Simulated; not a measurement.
# Screening in MgSiN2 (Pna2_1)

How strongly does MgSiN2 (Pna2_1) screen? Routes: perturbation theory, a sum over states and the RPA step of G0W0.

Method: linear response on LDA, plane waves, PAW.

### 1. Starting point

Symmetry: Pna2_1, No. 33, orthorhombic system. The conventional cell has a = 5.271 Å, b = 6.469 Å, c = 4.984 Å, α = 90.00°, β = 90.00°, γ = 90.00°. Nearest to Mg lie 4 N at 2.06 to 2.13 Å. Si has 4 N at 1.73 to 1.77 Å nearest. Nearest to N lie 2 Si at 1.73 to 1.74 Å and 2 Mg at 2.06 to 2.07 Å. Nearest to N lie 2 Si at 1.76 to 1.77 Å and 2 Mg at 2.10 to 2.13 Å. Farther neighbours and most contacts between anions are not listed.

Structure file:

```xyz
16
Lattice="5.2708 0.0000 0.0000 0.0000 6.4692 0.0000 0.0000 0.0000 4.9840" Properties=species:S:1:pos:R:3 pbc="T T T"
Mg    0.4453    4.0274    4.9172
Mg    4.8255    2.4418    2.4252
Mg    2.1901    0.7928    2.4252
Mg    3.0807    5.6764    4.9172
Si    0.3653    0.8080    0.0000
Si    4.9055    5.6612    2.4920
Si    2.2701    4.0426    2.4920
Si    3.0007    2.4266    0.0000
N     0.2559    0.6186    1.7304
N     5.0149    5.8506    4.2225
N     2.3795    3.8532    4.2225
N     2.8913    2.6160    1.7304
N     0.5724    4.2390    2.0444
N     4.6984    2.2301    4.5364
N     2.0630    1.0045    4.5364
N     3.2077    5.4647    2.0444
```

The cell and positions come from the Crystallography Open Database and are kept as given unless a step says otherwise.

### 2. Response to a homogeneous field

The response to a uniform field gives ε∞, a yardstick for the screening that GW builds on its mesh.

This step: dielectric response by perturbation theory, LDA, plane waves, PAW; PAW set soft_1.

input.yaml

```yaml
crystal:
  lattice:
    - [5.27078, 0.0, 0.0]
    - [0.0, 6.46916, 0.0]
    - [0.0, 0.0, 4.98401]
  atoms:
    - { symbol: Mg, position: [0.08448, 0.62255, 0.9866] }
    - { symbol: Mg, position: [0.91552, 0.37745, 0.4866] }
    - { symbol: Mg, position: [0.41552, 0.12255, 0.4866] }
    - { symbol: Mg, position: [0.58448, 0.87745, 0.9866] }
    - { symbol: Si, position: [0.0693, 0.1249, 0.0] }
    - { symbol: Si, position: [0.9307, 0.8751, 0.5] }
    - { symbol: Si, position: [0.4307, 0.6249, 0.5] }
    - { symbol: Si, position: [0.5693, 0.3751, 0.0] }
    - { symbol: "N", position: [0.04855, 0.09562, 0.3472] }
    - { symbol: "N", position: [0.95145, 0.90438, 0.8472] }
    - { symbol: "N", position: [0.45145, 0.59562, 0.8472] }
    - { symbol: "N", position: [0.54855, 0.40438, 0.3472] }
    - { symbol: "N", position: [0.10859, 0.65527, 0.4102] }
    - { symbol: "N", position: [0.89141, 0.34473, 0.9102] }
    - { symbol: "N", position: [0.39141, 0.15527, 0.9102] }
    - { symbol: "N", position: [0.60859, 0.84473, 0.4102] }
kpoints:
  mp_grid: { grid: [4, 4, 4] }
hamiltonian:
  xc: lda
  pseudopotentials: { kind: paw, paw: { folder: soft_1 }, xc_functional: pbe }
scf:
  occupations: { method: fixed }
dielectric: {}
```

Run with:

```console
dft run input.yaml --threads 3 --pin off --max-ram 92160MiB --backend cuda --events-out ev --progress --plain --runs-dir out --devices 1 --max-vram 13GiB
```

Numbers of over 12 decimals in the logs are rounded to 6 here.

Log:

```text
GPUs: using 1 of 1 available (devices: 1).
Engine: dft, x86_64-unknown-linux-gnu
Pseudopotentials: kind: paw
Pseudopotential: Mg, paw, valence charge 10, recommended cutoff 420 eV (normal), soft_1/Mg.paw
Pseudopotential: Si, paw, valence charge 4, recommended cutoff 420 eV (normal), soft_1/Si.paw
Pseudopotential: N, paw, valence charge 5, recommended cutoff 420 eV (normal), soft_1/N.paw
Functional definition: SPW92
  exchange = slater_x
  correlation = pw_c
device memory: the entry about to start is reckoned to put 3.3 GiB on a device that reports 40.7 GiB free (of which the cap on the GPU budget leaves the run 13.0 GiB)
GPU FFT provider: cuFFT
GPU libraries: cuBLAS 13.8.2, cuFFT 12.4.0, cuSOLVER 12.3.4
Crystal: 16 atoms, lattice volume = 169.942 Å³
Basis set: ecut = 420 eV, 3341 PW (Γ), exchange–correlation on 72×96×72 points (8 copies of the dense FFT grid, shifted against one another)
Bands: 64, of which v1, the nominal top of the filled ones, is band 48 counted from 1 (47 counted from 0)
Symmetry: 4 space group operations
k-points: 36 of 64 (irreducible under 1 space group operation, time reversal used)
Non-local potential: Mg, projectors of the file, l = 0: 3, l = 1: 2, l = 2: 1
Non-local potential: Si, projectors of the file, l = 0: 2, l = 1: 2, l = 2: 1
Non-local potential: N, projectors of the file, l = 0: 2, l = 1: 2, l = 2: 1
PAW form: soft (Blöchl's): semilocal exchange-correlation on the pseudo side does not see the compensation charge
PAW frozen core: Mg, regenerated for the run's functional, and the local potential with it (the file was generated under x = pbe(κ = 0.804, μ = 0.219515), c = pbe(β = 0.066725))
PAW frozen core: Si, regenerated for the run's functional, and the local potential with it (the file was generated under x = pbe(κ = 0.804, μ = 0.219515), c = pbe(β = 0.066725))
PAW frozen core: N, regenerated for the run's functional, and the local potential with it (the file was generated under x = pbe(κ = 0.804, μ = 0.219515), c = pbe(β = 0.066725))
PAW one-centre angular grid: Mg, 110 points (default); XC on 64 Gauss nodes
PAW one-centre angular grid: Si, 110 points (default); XC on 64 Gauss nodes
PAW one-centre angular grid: N, 110 points (default); XC on 64 Gauss nodes
Initial density: superposition of atomic densities (chi_scale 0.1, normalization cell, long waves kept (reshape's long-wave potential 0.02 eV rms))
Initial wavefunctions: pseudopotential atomic-orbital guess
GPU buffer pool allocated for 62208 grid points (all kernels)
GPU transforms: local potential and band sums: pruned to the plane-wave sphere, on 36×45×36
Functional: x = slater, c = lda
SCF iter   1: F=—  HF=-13061.458327 eV  |F-HF|=—  |Δ(HF+E_count)|=         —  Δρ=1.16e-1  dr2=2.56e1  ethr=3.10e-3  ⟨swp⟩=5.0  Hψ=8450  notcnv=0  defer=484
preconditioner: auto → Resta (q_TF=auto, 2.481 Å⁻¹)  ε∞=3.6  [insulator: Δε(μ)=5.051 eV  Ē_g=14.145 eV  n_scr=38 (ndim 8)  ℏωp=22.8 eV  f_vac=0.000  ε∞_Penn≈3.6]
SCF iter   2: F=—  HF=-13054.039005 eV  |F-HF|=—  |Δ(HF+E_count)|=    7.42e0  Δρ=4.36e-2  dr2=2.16e0  ethr=3.10e-3  ⟨swp⟩=3.8  Hψ=5353  notcnv=0  defer=489
SCF iter   3: F=—  HF=-13053.522201 eV  |F-HF|=—  |Δ(HF+E_count)|=   5.17e-1  Δρ=2.02e-2  dr2=5.20e-1  ethr=2.25e-3  ⟨swp⟩=2.0  Hψ=2108  notcnv=0  defer=486
SCF iter   4: F=—  HF=-13053.396879 eV  |F-HF|=—  |Δ(HF+E_count)|=   1.25e-1  Δρ=2.00e-3  dr2=6.62e-3  ethr=5.42e-4  ⟨swp⟩=2.6  Hψ=2855  notcnv=0  defer=501
SCF iter   5: F=—  HF=-13053.397426 eV  |F-HF|=—  |Δ(HF+E_count)|=   5.48e-4  Δρ=8.51e-4  dr2=9.80e-4  ethr=6.89e-6  ⟨swp⟩=2.7  Hψ=3713  notcnv=0  defer=502
SCF iter   6: F=—  HF=-13053.397379 eV  |F-HF|=—  |Δ(HF+E_count)|=   4.76e-5  Δρ=5.30e-4  dr2=4.67e-4  ethr=1.02e-6  ⟨swp⟩=2.0  Hψ=3184  notcnv=0  defer=502
SCF iter   7: F=—  HF=-13053.397332 eV  |F-HF|=—  |Δ(HF+E_count)|=   4.69e-5  Δρ=6.58e-5  dr2=4.54e-6  ethr=4.86e-7  ⟨swp⟩=2.0  Hψ=2974  notcnv=0  defer=422
SCF iter   8: F=—  HF=-13053.397461 eV  |F-HF|=—  |Δ(HF+E_count)|=   1.29e-4  Δρ=1.36e-5  dr2=2.13e-7  ethr=4.73e-9  ⟨swp⟩=2.0  Hψ=3447  notcnv=0  defer=344
SCF iter   9: F=—  HF=-13053.397461 eV  |F-HF|=—  |Δ(HF+E_count)|=   8.43e-9  Δρ=2.49e-6  dr2=1.06e-8  ethr=2.22e-10  ⟨swp⟩=2.2  Hψ=3086  notcnv=0  defer=344
SCF iter  10: F=—  HF=-13053.397461 eV  |F-HF|=—  |Δ(HF+E_count)|=   1.56e-9  Δρ=8.50e-7  dr2=1.14e-9  ethr=1.11e-11  ⟨swp⟩=2.5  Hψ=3743  notcnv=0  defer=344
SCF iter  11: F=-13053.397461 eV  HF=-13053.397461 eV  |F-HF|=2.55e-11  |Δ(HF+E_count)|=  2.11e-10  Δρ=1.63e-7  dr2=3.68e-11  ethr=1.00e-12  ⟨swp⟩=13.3  Hψ=11786  notcnv=0
SCF 1 converged in 11 iterations: F = -13053.397461 eV  dr2 = 3.68e-11
  greatest PAW one-centre occupation: 1.000 electrons in one spin orbital (limit 2), on the Mg atom at site 1 (counted from 0), in its partial waves of l = 1
the response reads at least the filled bands of the reference SCF and the lowest empty band at each k-point, and that SCF's band table does not vouch for those bands. The notice of the band table in this run's record says why
device memory: the entry about to start is reckoned to put 0.1 GiB (of the 0.2 GiB reckoned in all, the device holds 0.1 GiB already) on a device that reports 48.2 GiB free (of which the cap on the GPU budget leaves the run 12.9 GiB)
device memory: the entry about to start is reckoned to put 2.4 GiB (of the 2.6 GiB reckoned in all, the device holds 0.1 GiB already) on a device that reports 48.2 GiB free (of which the cap on the GPU budget leaves the run 12.9 GiB)
DFPT response loops at Γ: preconditioner auto → Resta (q_TF=auto, 2.481 Å⁻¹)  ε∞=3.8 (no band partly filled); β = 1.00, the filter's whole step (`scf.mixing.beta` (0.50) is not read by the response loops at its default; to damp them type it under 1.00, their step now; it binds the ground state too); Broyden in place of MSR1
── the response to a field inside a basis, on 4×4×4 k-points: an SCF that follows is theirs, and a resumed run solves both again ──
device memory: the entry about to start is reckoned to put 0.4 GiB on a device that reports 50.5 GiB free (of which the cap on the GPU budget leaves the run 12.9 GiB)
GPU FFT provider: cuFFT
GPU libraries: cuBLAS 13.8.2, cuFFT 12.4.0, cuSOLVER 12.3.4
Bands: 49, of which v1, the nominal top of the filled ones, is band 48 counted from 1 (47 counted from 0)
k-points: 8 of 64 (time reversal used)
Initial density: handed on by an earlier stage of this run
Initial wavefunctions: pseudopotential atomic-orbital guess (no wavefunctions were taken with the density)
GPU buffer pool allocated for 62208 grid points (all kernels)
GPU transforms: band sums: pruned to the plane-wave sphere, on 36×45×36
Eigensolver: Dense (8 Hₖ)
SCF iter   1: F=—  HF=-13053.229520 eV  |F-HF|=—  |Δ(HF+E_count)|=         —  Δρ=5.47e-4  dr2=1.28e-4  ethr=1.00e-1
preconditioner: auto → Resta (q_TF=auto, 2.481 Å⁻¹)  ε∞=5.4  [insulator: Δε(μ)=4.739 eV  Ē_g=10.859 eV  n_scr=38 (ndim 8)  ℏωp=22.8 eV  f_vac=0.000  ε∞_Penn≈5.4]
SCF iter   2: F=—  HF=-13053.229546 eV  |F-HF|=—  |Δ(HF+E_count)|=   2.65e-5  Δρ=2.92e-4  dr2=3.72e-5  ethr=1.33e-7
SCF iter   3: F=—  HF=-13053.229560 eV  |F-HF|=—  |Δ(HF+E_count)|=   1.34e-5  Δρ=4.38e-5  dr2=1.85e-6  ethr=3.87e-8
SCF iter   4: F=—  HF=-13053.229559 eV  |F-HF|=—  |Δ(HF+E_count)|=   3.06e-7  Δρ=9.24e-6  dr2=1.38e-7  ethr=1.93e-9
SCF iter   5: F=-13053.229559 eV  HF=-13053.229559 eV  |F-HF|=2.31e-8  |Δ(HF+E_count)|=   3.21e-9  Δρ=4.12e-6  dr2=2.91e-8  ethr=1.43e-10
SCF 1 converged in 5 iterations: F = -13053.229559 eV  dr2 = 2.91e-8
  greatest PAW one-centre occupation: 1.000 electrons in one spin orbital (limit 2), on the Mg atom at site 3 (counted from 0), in its partial waves of l = 1
device memory: the entry about to start is reckoned to put 0.1 GiB on a device that reports 51.0 GiB free (of which the cap on the GPU budget leaves the run 12.8 GiB)
device memory: the entry about to start is reckoned to put 2.2 GiB on a device that reports 50.9 GiB free (of which the cap on the GPU budget leaves the run 12.7 GiB)
DFPT response loops at Γ: preconditioner auto → Resta (q_TF=auto, 2.481 Å⁻¹)  ε∞=3.6 (no band partly filled); β = 1.00, the filter's whole step (`scf.mixing.beta` (0.50) is not read by the response loops at its default; to damp them type it under 1.00, their step now; it binds the ground state too); Broyden in place of MSR1
SCF converged after 11 iterations
Free energy (F): -13053.397461 eV
Harris-Foulkes:  -13053.397461 eV  (|F-HF|=2.55e-11)
Internal energy: -13053.397461 eV  (E = F + TS)
E sigma→0 (E₀):  -13053.397461 eV
Fermi energy:    7.630768 eV
--- Per-component energies (eV) ---
  E_band       = -1169.508307
  E_kinetic    = 1517.976034
  E_local      = -8067.929545  (includes V_loc(G=0)·N_el)
  E_nonlocal   = 1158.406820
  E_hartree    = 2760.842631
  E_xc         = -815.123093
  E_vxc        = -948.731944  (∫ρ·V_xc dr)
  E_paw        = -4009.390780  (= ΣΔE_a)
  E_vpaw       = -350.921764  (= ΣTr[D̂ρ^β])
  E_aug_tail   = 0.006646  (compensation charges beyond the density's cutoff)
  E_ewald      = -5599.765767
  E_core_change = 1.579593  (= ΣΔE_core)
  E_smearing   = -0.000000  (= −TS)
  E_closure    = -0.000000  (closes the sum)
  Σ components = -13053.397461   (vs F -13053.397461, Δ=0.00e0)
--- Band table (eV; the first three rows and the last of 36) ---
  k-point 0: bands = [... 44 lower, 6.9953, 7.0449, 7.1391, 7.1915, 11.7596, 12.9344, 13.0916, 13.4921, ... 12 higher]
  k-point 1: bands = [... 44 lower, 6.7995, 6.8773, 6.9559, 7.3713, 12.4941, 12.5179, 13.0577, 13.9924, ... 12 higher]
  k-point 2: bands = [... 44 lower, 6.9506, 6.9506, 7.1917, 7.1917, 12.8534, 12.8534, 13.4771, 13.4771, ... 12 higher]
  k-point 35: bands = [... 44 lower, 7.1973, 7.1973, 7.2440, 7.2440, 12.9400, 12.9400, 13.7555, 13.7555, ... 12 higher]
--- Dielectric response (ions clamped): 3 representative field directions + reference, inside a basis on a mesh of 64 k-points (Σ response iterations 15) ---
  ε∞ (high-frequency dielectric tensor):
        4.380908     0.000000     0.000000
        0.000000     4.317680     0.000000
        0.000000     0.000000     4.439270
  Born effective charges Z* (e; rows j = field, columns β = displacement):
    site 0:
         1.90181    0.03422   -0.02466
        -0.03586    1.93363    0.00259
        -0.02818   -0.04046    2.07449
    site 1:
         1.90181    0.03422    0.02466
        -0.03586    1.93363   -0.00259
         0.02818    0.04046    2.07449
    site 2:
         1.90181   -0.03422    0.02466
         0.03586    1.93363    0.00259
         0.02818   -0.04046    2.07449
    site 3:
         1.90181   -0.03422   -0.02466
         0.03586    1.93363   -0.00259
        -0.02818    0.04046    2.07449
    site 4:
         3.17913   -0.17012   -0.04530
         0.17561    3.05568   -0.17878
         0.07938    0.20987    3.13771
    site 5:
         3.17913   -0.17012    0.04530
         0.17561    3.05568    0.17878
        -0.07938   -0.20987    3.13771
    site 6:
         3.17913    0.17012    0.04530
        -0.17561    3.05568   -0.17878
        -0.07938    0.20987    3.13771
    site 7:
         3.17913    0.17012   -0.04530
        -0.17561    3.05568    0.17878
         0.07938   -0.20987    3.13771
    site 8:
        -2.05807   -0.11136    0.17023
        -0.28808   -2.50963    0.47306
         0.17815    0.48066   -3.02937
    site 9:
        -2.05807   -0.11136   -0.17023
        -0.28808   -2.50963   -0.47306
        -0.17815   -0.48066   -3.02937
    site 10:
        -2.05807    0.11136   -0.17023
         0.28808   -2.50963    0.47306
        -0.17815    0.48066   -3.02937
    site 11:
        -2.05807    0.11136    0.17023
         0.28808   -2.50963   -0.47306
         0.17815   -0.48066   -3.02937
    site 12:
        -3.02286    0.45821   -0.09293
         0.48840   -2.47968   -0.14699
        -0.04040   -0.12636   -2.18283
    site 13:
        -3.02286    0.45821    0.09293
         0.48840   -2.47968    0.14699
         0.04040    0.12636   -2.18283
    site 14:
        -3.02286   -0.45821    0.09293
        -0.48840   -2.47968   -0.14699
         0.04040   -0.12636   -2.18283
    site 15:
        -3.02286   -0.45821   -0.09293
        -0.48840   -2.47968    0.14699
        -0.04040    0.12636   -2.18283
  Z* charge neutrality: 1.483e-2 e pre-enforcement
  solved inside a basis spanned on kpoints, on 4×4×4 k-points, its susceptibility summed on 6×6×8: ε∞ is read to err by 1.6e-2, Z* by 1.6e-2 e (field_mesh: kpoints solves on kpoints); Z* is corrected for what the basis lacks
```

It took 40 s on 1 × NVIDIA H100 80GB HBM3 (shared by 6 runs) with 3 threads of AMD EPYC 7R13 (Zen 3), shared host; peak memory 2.7 GiB.

The column dr2 measures how far the density is from self-consistency, as an energy; F and HF (Harris–Foulkes) agree once it is small.

This step gave:

```yaml
stated_error_of_eps_infinity: 0.016
```

One over ε∞ averages 0.23, near the quarter of exact exchange in PBE0.

High-frequency dielectric tensor:

```
4.38 0.00 0.00
0.00 4.32 0.00
0.00 0.00 4.44
```

Born effective charge (e), principal values of the symmetric part by kind of site:

| atom | atoms with these values | low | middle | high | mean |
| --- | --- | --- | --- | --- | --- |
| Mg1 | 4 | 1.90 | 1.93 | 2.08 | 1.97 |
| Si5 | 4 | 3.05 | 3.13 | 3.19 | 3.12 |
| N9 | 4 | -3.36 | -2.25 | -1.98 | -2.53 |
| N13 | 4 | -3.30 | -2.35 | -2.04 | -2.56 |

In full for Mg1:

```
 1.90  0.03 -0.02
-0.04  1.93  0.00
-0.03 -0.04  2.07
```

### 3. Independent-particle spectrum

The independent-particle spectrum shows where the oscillator strength lies, before excitons and local fields.

This step: independent-particle optics on LDA, plane waves, PAW; PAW set soft_1.

Changes to input.yaml since step 2:

```diff
@@ -23,3 +23,3 @@
 kpoints:
-  mp_grid: { grid: [4, 4, 4] }
+  mp_grid: { grid: [4, 4, 6] }
 hamiltonian:
@@ -29,2 +29,4 @@
   occupations: { method: fixed }
-dielectric: {}
+  n_extra_bands: 116
+output:
+  optics: { e_range: [0, 25], de: 0.1, sigma: 0.2 }
```

Log:

```text
[...]
GPUs: using 1 of 1 available (devices: 1).
[...]
GPU FFT provider: cuFFT
GPU libraries: cuBLAS 13.8.2, cuFFT 12.4.0, cuSOLVER 12.3.4
Crystal: 16 atoms, lattice volume = 169.942 Å³
Basis set: ecut = 420 eV, 3341 PW (Γ)
Bands: 164, of which v1, the nominal top of the filled ones, is band 48 counted from 1 (47 counted from 0)
Symmetry: 4 space group operations
[...]
k-points: 36 of 96 (time reversal used)
[...]
GPU buffer pool allocated for 58320 grid points (all kernels)
[...]
SCF iter   1: F=—  HF=-13061.457943 eV  |F-HF|=—  |Δ(HF+E_count)|=         —  Δρ=1.16e-1  dr2=2.56e1  ethr=3.10e-3  ⟨swp⟩=4.8  Hψ=20941  notcnv=0  defer=4085
[...]
SCF iter  11: F=-13053.397582 eV  HF=-13053.397582 eV  |F-HF|=1.82e-12  |Δ(HF+E_count)|=  1.82e-12  Δρ=2.95e-8  dr2=1.15e-12  ethr=1.00e-12  ⟨swp⟩=13.0  Hψ=47052  notcnv=0
SCF 1 converged in 11 iterations: F = -13053.397582 eV  dr2 = 1.15e-12
[...]
Optics k sum: 0 of 36 k-points
Optics k sum: 2 of 36 k-points
[...]
Optics k sum: 36 of 36 k-points
[...]
SCF converged after 11 iterations
Free energy (F): -13053.397582 eV
[...]
Internal energy: -13053.397582 eV  (E = F + TS)
E sigma→0 (E₀):  -13053.397582 eV
Fermi energy:    7.630759 eV
[...]
--- Band table (eV; the first three rows and the last of 36) ---
  k-point 0: bands = [... 44 lower, 6.9953, 7.0449, 7.1391, 7.1914, 11.7596, 12.9344, 13.0916, 13.4921, ... 112 higher]
  k-point 1: bands = [... 44 lower, 6.8011, 6.9509, 6.9807, 7.2886, 12.1515, 12.6305, 13.0623, 13.7421, ... 112 higher]
  k-point 2: bands = [... 44 lower, 6.8105, 6.8342, 6.9534, 7.4050, 12.5059, 12.8860, 13.0473, 14.0217, ... 112 higher]
  k-point 35: bands = [... 44 lower, 7.1973, 7.1973, 7.2439, 7.2439, 12.9400, 12.9400, 13.7555, 13.7555, ... 112 higher]
```

The job ended after 72 s (1 × NVIDIA H100 80GB HBM3 (shared by 6 runs) with 3 threads; peak memory 3.3 GiB; 85 s of CPU time).

This step gave:

```
ε∞ without local fields (xx, yy, zz)                                   : 4.615, 4.569, 4.665
electrons in the f-sum (xx, yy, zz)                                    : 58.31, 58.57, 58.31
bands in the explicit sum (the static value is completed to all bands) : 164
```

The sum gives ε∞ = 4.61, 4.57 and 4.66 without local fields.

Independent particles, no local fields, Gaussian width 0.2 eV. The ε₂ by photon energy; read off at these points:

```
photon energy (eV)     xx     yy     zz
               4.0      0      0      0
               5.0  0.509  0.332  0.747
               6.0   4.23   4.32   4.25
               6.8   6.62   7.23   8.53
               7.0   6.93   6.13   7.88
               8.0   5.91   5.83   5.44
               8.6   6.70   5.84   5.40
               9.0   6.15   5.82   5.03
              10.0   5.12   5.85   6.17
              11.0   4.55   5.37   5.27
              12.0   4.26   4.56   4.08
              13.0   3.69   3.33   3.35
              14.0   2.52   3.00   2.77
              15.0   2.13   2.04   1.90
              16.0   1.30   1.30   1.23
              17.0  0.944  0.807  0.871
              18.0  0.685  0.643  0.672
              19.0  0.551  0.477  0.536
              20.0  0.401  0.445  0.447
              21.0  0.392  0.387  0.386
              22.0  0.367  0.388  0.372
              23.0  0.358  0.382  0.337
              24.0  0.299  0.348  0.314
              25.0  0.380  0.370  0.314
```

Independent particles, no local fields, Gaussian width 0.2 eV. Loss function against photon energy; read off at these points:

```csv
photon energy (eV),xx,yy,zz
4.0,0,0,0
5.0,0.00847,0.00573,0.0118
6.0,0.0519,0.0556,0.0497
7.0,0.0914,0.111,0.102
8.0,0.129,0.126,0.144
9.0,0.152,0.139,0.166
10.0,0.192,0.168,0.153
11.0,0.220,0.186,0.189
12.0,0.234,0.207,0.242
13.0,0.249,0.260,0.242
14.0,0.306,0.290,0.299
15.0,0.331,0.303,0.325
16.0,0.434,0.382,0.413
17.0,0.593,0.556,0.645
18.0,0.883,0.889,0.916
19.0,1.25,1.54,1.41
20.0,2.17,2.18,2.04
20.4,2.66,2.37,2.51
20.7,2.57,2.47,2.61
21.0,2.52,2.54,2.55
21.4,2.66,2.59,2.45
22.0,2.24,2.01,2.39
23.0,2.02,1.88,2.01
24.0,1.52,1.57,1.74
25.0,1.27,1.49,1.42
```

[end of part 1 of 2]

[Paths, hosts, dates, memory and timing lines, banners, echoed tables and standing remarks are left out of the program output.]

[Logs are printed without paths, hosts, clocks, repeated set-up lines and the standing remarks that a program may print on its own settings, such as how far it seeks lower states.]

[Runs of the session that timed out or met a known fault of the program may be left out.]

[Cells called generated may have been cut or substituted from an entry of the Crystallography Open Database or the Materials Project.]

[Hosts, paths, dates, database ids (printed as entryN), source tags and the programs' standing remarks are cut or masked in the printed files.]
